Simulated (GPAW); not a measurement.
Consider KAgF3 (Cmmm).

```cif
data_structure
_symmetry_space_group_name_H-M 'P 1'
_symmetry_Int_Tables_number 1
_cell_length_a 4.4040
_cell_length_b 4.4040
_cell_length_c 4.1500
_cell_angle_alpha 90.000
_cell_angle_beta 90.000
_cell_angle_gamma 90.773
_cell_volume 80.48
loop_
_atom_site_label
_atom_site_type_symbol
_atom_site_fract_x
_atom_site_fract_y
_atom_site_fract_z
_atom_site_occupancy
Ag1 Ag 0.50000 0.50000 0.00000 1
K2 K 0.00000 0.00000 0.50000 1
F3 F 0.50000 0.50000 0.50000 1
F4 F 0.00000 0.50000 0.00000 1
F5 F 0.50000 0.00000 0.00000 1
```

Absorber: atom 1, with 2 F at 2.08 Å and 4 F at 2.20 Å (distorted octahedral, site symmetry mmm). Method: GPAW, PBE, excited-electron core hole (neutral cell), 10-atom cell with 6.1 Å between holes, 4×4×4 k points, dipole transitions, Gaussian full width 2.4 eV up to 4 eV, rising linearly to 3.5 eV at 25 eV.

Q: Where do the maxima of the Ag L₃ edge fall?

Main maxima up to 30 eV above the zero (height): 0.2 eV (0.79), 9.4 eV (0.79) and 17.6 eV (2.81). At an L edge the dipole rule selects empty d (and weakly s) states on the absorber, and this run shows no strong white line at the onset. 

The Ag L₃ spectrum (energy from the lowest empty level; intensity scaled to a mean of 1 over the first 20 eV; polarised curves are means over the symmetry-equivalent atoms):

```csv
E (eV),isotropic,ε ∥ x,ε ∥ y,ε ∥ z
-2.00,0.10,0.07,0.07,0.15
-1.25,0.33,0.24,0.25,0.51
-0.50,0.67,0.48,0.49,1.03
0.25,0.78,0.56,0.57,1.21
1.00,0.55,0.39,0.40,0.85
1.75,0.24,0.18,0.18,0.35
2.50,0.11,0.12,0.11,0.11
3.25,0.13,0.18,0.16,0.06
4.00,0.22,0.30,0.27,0.10
4.75,0.31,0.42,0.37,0.15
5.50,0.36,0.47,0.41,0.19
6.25,0.37,0.46,0.42,0.23
7.00,0.40,0.48,0.44,0.28
7.75,0.51,0.60,0.56,0.38
8.50,0.68,0.77,0.74,0.52
9.25,0.78,0.87,0.86,0.61
10.00,0.76,0.83,0.84,0.62
10.75,0.71,0.76,0.77,0.60
11.50,0.75,0.79,0.80,0.67
12.25,0.86,0.89,0.89,0.81
13.00,0.96,0.97,0.97,0.94
13.75,1.02,1.01,1.02,1.02
14.50,1.14,1.13,1.14,1.14
15.25,1.45,1.46,1.47,1.44
16.00,2.00,2.02,2.02,1.95
16.75,2.55,2.58,2.58,2.50
17.50,2.80,2.82,2.82,2.76
18.25,2.64,2.65,2.64,2.62
19.00,2.24,2.25,2.22,2.24
19.75,1.84,1.85,1.82,1.85
20.50,1.57,1.58,1.56,1.56
21.25,1.43,1.44,1.43,1.40
22.00,1.40,1.41,1.42,1.36
22.75,1.47,1.49,1.51,1.42
23.50,1.65,1.67,1.70,1.57
24.25,1.89,1.94,1.96,1.76
25.00,2.15,2.24,2.25,1.96
25.75,2.38,2.51,2.52,2.12
26.50,2.58,2.72,2.74,2.27
27.25,2.78,2.92,2.95,2.46
28.00,3.02,3.14,3.18,2.74
28.75,3.30,3.38,3.43,3.09
29.50,3.56,3.59,3.62,3.47
30.25,3.75,3.73,3.72,3.80
31.00,3.81,3.75,3.70,3.98
31.75,3.69,3.61,3.53,3.93
```

Only the L₃ part is meant: spin–orbit coupling of the core level isn't computed and the L₂ copy isn't added. The script folds with a Gaussian, whereas the core hole's own line is a Lorentzian, so the onset is too steep and the first peak too high. The primitive cell holds an odd number of electrons, so a spin-paired run has to come out metallic; that is right for a metal, but some such compounds are magnetic or distorted insulators. The holes are only 6.1 Å apart, so the shape is probably not converged with cell size; no larger cell was run here. The mesh is coarse (0.36 Å⁻¹ between points), so small maxima may be mesh ripples. Lifetime broadening is put in by hand, and intensities beyond about 20 eV depend on it and on the partial waves. The structure is a published determination, not relaxed.

Measured cost of the runs behind these results (GPAW, PBE, KAgF3, cutoff 500 eV), all on 2 MPI ranks of Arm Neoverse V1, shared host:

| run | atoms | k-mesh | spectrum's k-mesh | empty bands | core hole | wall time |
| --- | --- | --- | --- | --- | --- | --- |
| SCF | 5 | 6×6×6 | – | – | – | 42 s |
| core-level spectrum | 10 | 4×4×4 | 4×4×4 | 99 | XCH | 3.2 min |

[Banner, clock and machine lines of the logs are left out without a mark of their own.]

[Logs are printed without paths, hosts, clocks, repeated set-up lines and the standing remarks that a program may print on its own settings, such as how far it seeks lower states.]

[Hosts, paths, dates, database ids (printed as entryN), source tags and the programs' standing remarks are cut or masked in the printed files.]

[Lists of maxima count a maximum above −3 eV only where it reaches 4 % of the highest in the window and stands out from its surroundings by 2 % of it (1.5 % where it reaches 55 %); shoulders and weaker maxima are passed over, and of the rest the first, up to two pre-edge ones and the few strongest are named.]
